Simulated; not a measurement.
# Angle-resolved view of bilayer T-GeI2, part 3 of 4

How far below the vacuum do the levels of bilayer T-GeI2 lie, and where along the normal do they sit? Spin–orbit coupling is left out of the bands unless a step names it.

DFT, PBEsol, plane-wave PAW, default files, scalar-relativistic.

So far, gap on the k-mesh (eV): step 2 (relaxing the atoms) 1.95; step 3 (bands by layer) 1.95.

### 4. Field of 0.05 V/Å

A field of 0.05 V/Å is put across the sheets, as a gate would, with the atoms held; the dipole correction keeps the images out.

Input file input.yaml:

```yaml
crystal:
  lattice:
    - [4.1300000002, 0.0, 0.0]
    - [-2.0650000001, 3.5766849178, 0.0]
    - [0.0, 0.0, 25.185]
  atoms:
    - { symbol: I, position: [0.3333333333, 0.6666666667, 0.7004005678] }
    - { symbol: Ge, position: [0.0, 0.0, 0.6310210216] }
    - { symbol: I, position: [0.6666666667, 0.3333333333, 0.5616307522] }
    - { symbol: I, position: [0.3333333333, 0.6666666667, 0.4383692478] }
    - { symbol: Ge, position: [0.0, 0.0, 0.3689789784] }
    - { symbol: I, position: [0.6666666667, 0.3333333333, 0.2995994322] }
kpoints:
  mp_grid: { grid: [6, 6, 1] }
  band_path:
    path:
      - [0.3333333333333, 0.3333333333333, 0.0]
      - [0.0, 0.0, 0.0]
      - [0.5, 0.0, 0.0]
      - [0.3333333333333, 0.3333333333333, 0.0]
    npoints: 16
scf:
  occupations: { method: fermi_dirac, width: 0.02 }
  n_extra_bands: 12
hamiltonian:
  xc: pbesol
  pseudopotentials: { kind: paw }
output:
  forces: true
  write_potential: true
  volumetric_format: []
  fatbands: true
efield:
  axis: 3
  dipole_correction: true
  amplitude: 0.05
```

On the command line:

```console
dft run input.yaml --threads 4 --pin off --max-ram 11264MiB --backend cpu --events-out ev --progress --plain --runs-dir out
```

Numbers of over 12 decimals in the logs are rounded to 6 here.

What it wrote:

```text
[...]
Crystal: 6 atoms, lattice volume = 372.025 Å³
Basis set: ecut = 420 eV, 7189 PW (Γ), exchange–correlation on 60×60×360 points (8 copies of the dense FFT grid, shifted against one another)
Bands: 60, of which v1, the nominal top of the filled ones, is band 48 counted from 1 (47 counted from 0)
Symmetry: 6 space group operations
k-points: 7 of 36 (time reversal used)
[...]
SCF iter   1: F=—  HF=-38238.149350 eV  |F-HF|=—  |Δ(HF+E_count)|=         —  Δρ=8.37e-3  dr2=3.40e-1  ethr=3.70e-4  p=0.050 e·Å  D=2.45e-2 V/Å  ΔV_dip=-0.62 eV  dr2_dipole=1.95e-4  V_vac-E_F(+/−)=5.03/4.55 eV  ⟨swp⟩=2.7  Hψ=2444  notcnv=0
efield: sawtooth ramp at fractional position 0.9500 (placed from the atoms, in the widest stretch of the axis that holds none; the zero of the levels goes with the place), width 0.1000; the density the first Hamiltonian is built on has a dipole p = 0.050 e·Å; the dipole correction subtracts the counter field D = 2.45e-2 V/Å, which shifts the + side's vacuum level by -0.62 eV against the − side's; the planar-averaged density in the ramp window peaks in size at 2.4e-6 e/Å³
[...]
SCF iter   2: F=—  HF=-38238.082543 eV  |F-HF|=—  |Δ(HF+E_count)|=   6.68e-2  Δρ=4.24e-3  dr2=6.14e-2  ethr=3.54e-4  p=0.044 e·Å  D=2.15e-2 V/Å  ΔV_dip=-0.54 eV  dr2_dipole=2.39e-4  V_vac-E_F(+/−)=5.03/4.47 eV  ⟨swp⟩=3.1  Hψ=623  notcnv=0
[...]
SCF iter  10: F=-38238.076962 eV  HF=-38238.076962 eV  |F-HF|=1.16e-8  |Δ(HF+E_count)|=   1.10e-7  Δρ=1.50e-6  dr2=1.73e-8  ethr=1.04e-10  p=0.047 e·Å  D=2.26e-2 V/Å  ΔV_dip=-0.57 eV  dr2_dipole=3.28e-10  V_vac-E_F(+/−)=4.82/4.28 eV  ⟨swp⟩=16.6  Hψ=3396  notcnv=0
SCF 1 converged in 10 iterations: F = -38238.076962 eV  dr2 = 1.73e-8
[...]
efield: sawtooth ramp at fractional position 0.9500 (kept from the solve that this one continues, or follows in the run), width 0.1000; the density the first Hamiltonian is built on has a dipole p = 0.047 e·Å; the dipole correction subtracts the counter field D = 2.26e-2 V/Å, which shifts the + side's vacuum level by -0.57 eV against the − side's; the planar-averaged density in the ramp window peaks in size at 2.7e-6 e/Å³
SCF converged after 10 iterations
Free energy (F): -38238.076962 eV
[...]
Internal energy: -38238.076962 eV  (E = F + TS)
E sigma→0 (E₀):  -38238.076962 eV
Fermi energy:    1.946687 eV
Dipole field:    D = 0.022621 V/Å  (p = 0.046507 e·Å, saw-weighted, corrected)
Work function:   not extracted (applied field tilts the vacuum); planar V_es + V_field profile in the machine report
Levels:          The Fermi level and band energies are counted from a zero that moves with the ramp; work functions are not
[...]
--- Forces (eV/Å), atoms counted from 1 ---
  atom   1  I      0.00000000    -0.00000000     0.05249369
  atom   2  Ge     0.00000000     0.00000000     0.04617383
  atom   3  I      0.00000000     0.00000000     0.03038611
  atom   4  I      0.00000000    -0.00000000    -0.04334127
  atom   5  Ge    -0.00000000    -0.00000000    -0.01841966
  atom   6  I      0.00000000     0.00000000    -0.06729531
  max |Σ_I F_I| component: 2.61e-6 eV/Å
--- Band table (eV; the first three rows and the last of 7) ---
  k-point 0: bands = [... 44 lower, -0.0253, -0.0253, 0.0652, 0.8579, 2.8993, 3.0779, 3.4715, 3.4715, ... 8 higher]
  k-point 1: bands = [... 44 lower, -0.1247, 0.0455, 0.7462, 0.9582, 3.2457, 3.5708, 3.7963, 3.9620, ... 8 higher]
  k-point 2: bands = [... 44 lower, -0.3695, -0.1341, 0.0099, 0.3557, 3.5421, 3.8962, 4.1496, 4.2430, ... 8 higher]
  k-point 6: bands = [... 44 lower, -0.5479, -0.5400, 0.1358, 0.6314, 4.0174, 4.0236, 4.6747, 4.7431, ... 8 higher]
```

The job ended after 38 s (4 threads of Arm Neoverse V1, shared host; peak memory 1.1 GiB).

Numbers from this step:

```
free energy                         : -38238.0770 eV
symmetry operations                 : 6
gap on the k-mesh                   : 1.941 eV
gap on the path                     : 1.929 eV
least direct gap on the path        : 2.041 eV
valence top on path                 : 0.0124 eV
dipole of the cell along the normal : 0.047 e*A
```

Electronic bands along the path, in eV, zero at the valence-band maximum; v1 is the highest filled band, c1 the lowest empty one:

```
  point     v4     v3     v2     v1    c1    c2    c3    c4
      K  -1.51  -1.50  -0.82  -0.33  3.06  3.06  3.72  3.79
halfway  -1.51  -1.13  -0.25  -0.16  2.72  2.85  3.19  3.36
      Γ  -0.98  -0.98  -0.89  -0.10  1.94  2.12  2.51  2.51
halfway  -1.20  -0.99  -0.60  -0.22  2.45  2.86  3.06  3.27
      M  -1.46  -1.37  -1.20  -0.86  2.54  2.93  3.12  3.25
halfway  -1.65  -1.48  -0.64  -0.59  3.06  3.13  3.17  3.56
      K  -1.51  -1.50  -0.82  -0.33  3.06  3.06  3.72  3.79
```

The two runs compared:

```
              quantity  this run  base run  difference
gap on the k-mesh (eV)    1.9410    1.9465    -0.00550
```

On this path the gap is indirect, 1.93 eV, with the valence top between K and Γ and the conduction bottom at Γ. The least direct gap is 2.04 eV.

### 5. Field of 0.1 V/Å

A field of 0.1 V/Å is put across the sheets, as a gate would, with the atoms held; the dipole correction keeps the images out.

input.yaml: that of step 4 with these lines changed.

```diff
@@ -35,2 +35,2 @@
   dipole_correction: true
-  amplitude: 0.05
+  amplitude: 0.1
```

What it wrote:

```text
[...]
Crystal: 6 atoms, lattice volume = 372.025 Å³
Basis set: ecut = 420 eV, 7189 PW (Γ), exchange–correlation on 60×60×360 points (8 copies of the dense FFT grid, shifted against one another)
Bands: 60, of which v1, the nominal top of the filled ones, is band 48 counted from 1 (47 counted from 0)
Symmetry: 6 space group operations
k-points: 7 of 36 (time reversal used)
[...]
SCF iter  10: F=-38238.080452 eV  HF=-38238.080452 eV  |F-HF|=1.34e-8  |Δ(HF+E_count)|=   9.72e-8  Δρ=1.45e-6  dr2=1.22e-8  ethr=1.04e-10  p=0.093 e·Å  D=4.53e-2 V/Å  ΔV_dip=-1.14 eV  dr2_dipole=2.36e-11  V_vac-E_F(+/−)=5.07/4.00 eV  ⟨swp⟩=18.0  Hψ=3301  notcnv=0
SCF 1 converged in 10 iterations: F = -38238.080452 eV  dr2 = 1.22e-8
[...]
SCF converged after 10 iterations
Free energy (F): -38238.080452 eV
[...]
Internal energy: -38238.080452 eV  (E = F + TS)
E sigma→0 (E₀):  -38238.080452 eV
Fermi energy:    1.945650 eV
Dipole field:    D = 0.045269 V/Å  (p = 0.093071 e·Å, saw-weighted, corrected)
Work function:   not extracted (applied field tilts the vacuum); planar V_es + V_field profile in the machine report
[...]
--- Forces (eV/Å), atoms counted from 1 ---
  atom   1  I     -0.00000000    -0.00000000     0.04537953
  atom   2  Ge     0.00000000     0.00000000     0.06007719
  atom   3  I     -0.00000000     0.00000000     0.02365171
  atom   4  I     -0.00000000    -0.00000000    -0.04956402
  atom   5  Ge     0.00000000    -0.00000000    -0.00451975
  atom   6  I     -0.00000000     0.00000000    -0.07503069
  max |Σ_I F_I| component: 6.04e-6 eV/Å
--- Band table (eV; the first three rows and the last of 7) ---
  k-point 0: bands = [... 44 lower, -0.0126, -0.0126, 0.0649, 0.8591, 2.8905, 3.0861, 3.4609, 3.4609, ... 8 higher]
  k-point 1: bands = [... 44 lower, -0.1337, 0.0542, 0.7392, 0.9649, 3.2404, 3.5751, 3.7870, 3.9708, ... 8 higher]
  k-point 2: bands = [... 44 lower, -0.3763, -0.1277, 0.0070, 0.3592, 3.5374, 3.8997, 4.1438, 4.2406, ... 8 higher]
  k-point 6: bands = [... 44 lower, -0.5496, -0.5338, 0.1323, 0.6343, 4.0118, 4.0241, 4.6711, 4.7428, ... 8 higher]
```

It took 38 s on 4 threads; peak memory 1.1 GiB.

Numbers from this step:

```
free energy                         : -38238.0805 eV
Fermi energy                        : 1.946 eV
gap on the k-mesh                   : 1.926 eV
gap on the path                     : 1.914 eV
least direct gap on the path        : 2.031 eV
valence top on path                 : 0.0114 eV
dipole of the cell along the normal : 0.093 e*A
```

The electronic bands at the labelled points (eV, zero at the valence-band maximum; v1 is the highest filled band, c1 the lowest empty one):

| point | v4 | v3 | v2 | v1 | c1 | c2 | c3 | c4 |
| --- | --- | --- | --- | --- | --- | --- | --- | --- |
| K | -1.51 | -1.50 | -0.83 | -0.33 | 3.05 | 3.06 | 3.71 | 3.78 |
| halfway | -1.52 | -1.14 | -0.27 | -0.15 | 2.70 | 2.85 | 3.18 | 3.35 |
| Γ | -0.98 | -0.98 | -0.90 | -0.11 | 1.93 | 2.12 | 2.50 | 2.50 |
| halfway | -1.21 | -0.99 | -0.61 | -0.23 | 2.44 | 2.85 | 3.05 | 3.27 |
| M | -1.47 | -1.38 | -1.21 | -0.87 | 2.53 | 2.92 | 3.11 | 3.24 |
| halfway | -1.66 | -1.49 | -0.67 | -0.58 | 3.04 | 3.12 | 3.16 | 3.55 |
| K | -1.51 | -1.50 | -0.83 | -0.33 | 3.05 | 3.06 | 3.71 | 3.78 |

Side by side:

```
              quantity  this run  base run  difference
gap on the k-mesh (eV)    1.9256    1.9465     -0.0210
```

For the gap on the k-mesh, step 4 gave 1.94 eV; this run, with field along the normal (V/Å) 0.1, gives 1.93 eV.

### 6. Field of 0.2 V/Å

A field of 0.2 V/Å is put across the sheets, as a gate would, with the atoms held; the dipole correction keeps the images out.

input.yaml: that of step 5 with these lines changed.

```diff
@@ -35,2 +35,2 @@
   dipole_correction: true
-  amplitude: 0.1
+  amplitude: 0.2
```

What it wrote:

```text
[...]
Crystal: 6 atoms, lattice volume = 372.025 Å³
Basis set: ecut = 420 eV, 7189 PW (Γ), exchange–correlation on 60×60×360 points (8 copies of the dense FFT grid, shifted against one another)
Bands: 60, of which v1, the nominal top of the filled ones, is band 48 counted from 1 (47 counted from 0)
Symmetry: 6 space group operations
k-points: 7 of 36 (time reversal used)
[...]
SCF iter  10: F=-38238.094415 eV  HF=-38238.094415 eV  |F-HF|=1.46e-8  |Δ(HF+E_count)|=   1.31e-7  Δρ=1.84e-6  dr2=2.18e-8  ethr=1.04e-10  p=0.186 e·Å  D=9.06e-2 V/Å  ΔV_dip=-2.28 eV  dr2_dipole=4.93e-12  V_vac-E_F(+/−)=5.57/3.44 eV  ⟨swp⟩=16.7  Hψ=3486  notcnv=0
SCF 1 converged in 10 iterations: F = -38238.094415 eV  dr2 = 2.18e-8
[...]
SCF converged after 10 iterations
Free energy (F): -38238.094415 eV
[...]
Internal energy: -38238.094415 eV  (E = F + TS)
E sigma→0 (E₀):  -38238.094415 eV
Fermi energy:    1.942570 eV
Dipole field:    D = 0.090561 V/Å  (p = 0.186188 e·Å, saw-weighted, corrected)
Work function:   not extracted (applied field tilts the vacuum); planar V_es + V_field profile in the machine report
[...]
--- Forces (eV/Å), atoms counted from 1 ---
  atom   1  I      0.00000000    -0.00000000     0.03171825
  atom   2  Ge     0.00000000     0.00000000     0.08797508
  atom   3  I      0.00000000     0.00000000     0.00965427
  atom   4  I      0.00000000    -0.00000000    -0.06144557
  atom   5  Ge     0.00000000    -0.00000000     0.02313373
  atom   6  I     -0.00000000     0.00000000    -0.09104123
  max |Σ_I F_I| component: 5.47e-6 eV/Å
--- Band table (eV; the first three rows and the last of 7) ---
  k-point 0: bands = [... 44 lower, 0.0239, 0.0239, 0.0635, 0.8642, 2.8610, 3.1135, 3.4276, 3.4276, ... 8 higher]
  k-point 1: bands = [... 44 lower, -0.1631, 0.0827, 0.7146, 0.9883, 3.2204, 3.5908, 3.7565, 3.9993, ... 8 higher]
  k-point 2: bands = [... 44 lower, -0.4003, -0.1052, -0.0039, 0.3723, 3.5194, 3.9128, 4.1224, 4.2314, ... 8 higher]
  k-point 6: bands = [... 44 lower, -0.5484, -0.5172, 0.1189, 0.6458, 3.9955, 4.0197, 4.6573, 4.7463, ... 8 higher]
```

Run time: 38 s. Hardware: 4 threads; peak memory 1.1 GiB; 2.5 min of CPU time.

Numbers from this step:

```
free energy                         : -38238.0944 eV
Fermi energy                        : 1.943 eV
gap on the k-mesh                   : 1.873 eV
gap on the path                     : 1.860 eV
least direct gap on the path        : 1.997 eV
valence top on path                 : 0.0129 eV
dipole of the cell along the normal : 0.186 e*A
```

Electronic bands along the path, in eV, zero at the valence-band maximum; v1 is the highest filled band, c1 the lowest empty one:

| point | v4 | v3 | v2 | v1 | c1 | c2 | c3 | c4 |
| --- | --- | --- | --- | --- | --- | --- | --- | --- |
| K | -1.54 | -1.50 | -0.87 | -0.34 | 3.01 | 3.03 | 3.67 | 3.76 |
| halfway | -1.53 | -1.15 | -0.34 | -0.14 | 2.65 | 2.85 | 3.15 | 3.31 |
| Γ | -0.96 | -0.96 | -0.93 | -0.12 | 1.87 | 2.12 | 2.44 | 2.44 |
| halfway | -1.26 | -0.99 | -0.65 | -0.23 | 2.40 | 2.85 | 3.00 | 3.27 |
| M | -1.52 | -1.40 | -1.21 | -0.88 | 2.49 | 2.91 | 3.08 | 3.20 |
| halfway | -1.67 | -1.50 | -0.73 | -0.56 | 3.00 | 3.10 | 3.13 | 3.53 |
| K | -1.54 | -1.50 | -0.87 | -0.34 | 3.01 | 3.03 | 3.67 | 3.76 |

Side by side:

| quantity | this run | base run | difference |
| --- | --- | --- | --- |
| gap on the k-mesh (eV) | 1.8728 | 1.9465 | -0.0737 |

One result that differs is the gap on the k-mesh, 1.87 eV against 1.95 eV.

### 7. Field of 0.3 V/Å

A field of 0.3 V/Å is put across the sheets, as a gate would, with the atoms held; the dipole correction keeps the images out.

input.yaml: that of step 6 with these lines changed.

```diff
@@ -35,2 +35,2 @@
   dipole_correction: true
-  amplitude: 0.2
+  amplitude: 0.3
```

What it wrote:

```text
[...]
Crystal: 6 atoms, lattice volume = 372.025 Å³
Basis set: ecut = 420 eV, 7189 PW (Γ), exchange–correlation on 60×60×360 points (8 copies of the dense FFT grid, shifted against one another)
Bands: 60, of which v1, the nominal top of the filled ones, is band 48 counted from 1 (47 counted from 0)
Symmetry: 6 space group operations
k-points: 7 of 36 (time reversal used)
[...]
SCF iter  10: F=-38238.117691 eV  HF=-38238.117691 eV  |F-HF|=1.71e-8  |Δ(HF+E_count)|=   1.46e-7  Δρ=1.91e-6  dr2=2.55e-8  ethr=1.04e-10  p=0.279 e·Å  D=1.36e-1 V/Å  ΔV_dip=-3.42 eV  dr2_dipole=9.56e-12  V_vac-E_F(+/−)=6.08/2.89 eV  ⟨swp⟩=17.4  Hψ=3463  notcnv=0
SCF 1 converged in 10 iterations: F = -38238.117691 eV  dr2 = 2.55e-8
[...]
SCF converged after 10 iterations
Free energy (F): -38238.117691 eV
[...]
Internal energy: -38238.117691 eV  (E = F + TS)
E sigma→0 (E₀):  -38238.117691 eV
Fermi energy:    1.939064 eV
Dipole field:    D = 0.135865 V/Å  (p = 0.279331 e·Å, saw-weighted, corrected)
Work function:   not extracted (applied field tilts the vacuum); planar V_es + V_field profile in the machine report
[...]
--- Forces (eV/Å), atoms counted from 1 ---
  atom   1  I      0.00000000    -0.00000000     0.01886659
  atom   2  Ge     0.00000000     0.00000000     0.11589677
  atom   3  I      0.00000000     0.00000000    -0.00502284
  atom   4  I     -0.00000000    -0.00000000    -0.07258316
  atom   5  Ge     0.00000000    -0.00000000     0.05064754
  atom   6  I     -0.00000000     0.00000000    -0.10781175
  max |Σ_I F_I| component: 6.86e-6 eV/Å
--- Band table (eV; the first three rows and the last of 7) ---
  k-point 0: bands = [... 44 lower, 0.0614, 0.0660, 0.0660, 0.8724, 2.8227, 3.1483, 3.3868, 3.3868, ... 8 higher]
  k-point 1: bands = [... 44 lower, -0.2006, 0.1187, 0.6812, 1.0196, 3.1905, 3.6130, 3.7175, 3.9786, ... 8 higher]
  k-point 2: bands = [... 44 lower, -0.4335, -0.0745, -0.0199, 0.3922, 3.4922, 3.9312, 4.0916, 4.2173, ... 8 higher]
  k-point 6: bands = [... 44 lower, -0.5417, -0.4954, 0.0978, 0.6636, 3.9735, 4.0085, 4.6356, 4.7550, ... 8 higher]
```

It took 39 s on 4 threads; peak memory 1.1 GiB; 2.6 min of CPU time.

This step gave:

* free energy: -38238.1177 eV
* Fermi energy: 1.939 eV
* gap on the k-mesh: 1.803 eV
* gap on the path: 1.782 eV
* least direct gap on the path: 1.950 eV
* valence top on path: 0.0214 eV
* dipole of the cell along the normal: 0.279 e*A

(Continued in part 4 of 4.)

[Logs are printed without paths, hosts, clocks, repeated set-up lines and the standing remarks that a program may print on its own settings, such as how far it seeks lower states.]

[Hosts, paths, dates, database ids (printed as entryN), source tags and the programs' standing remarks are cut or masked in the printed files.]

[Maps of the electrostatic potential energy from the program leave out the sawtooth potential of an applied field or a dipole correction, so their vacuum need not be flat; work functions include it.]
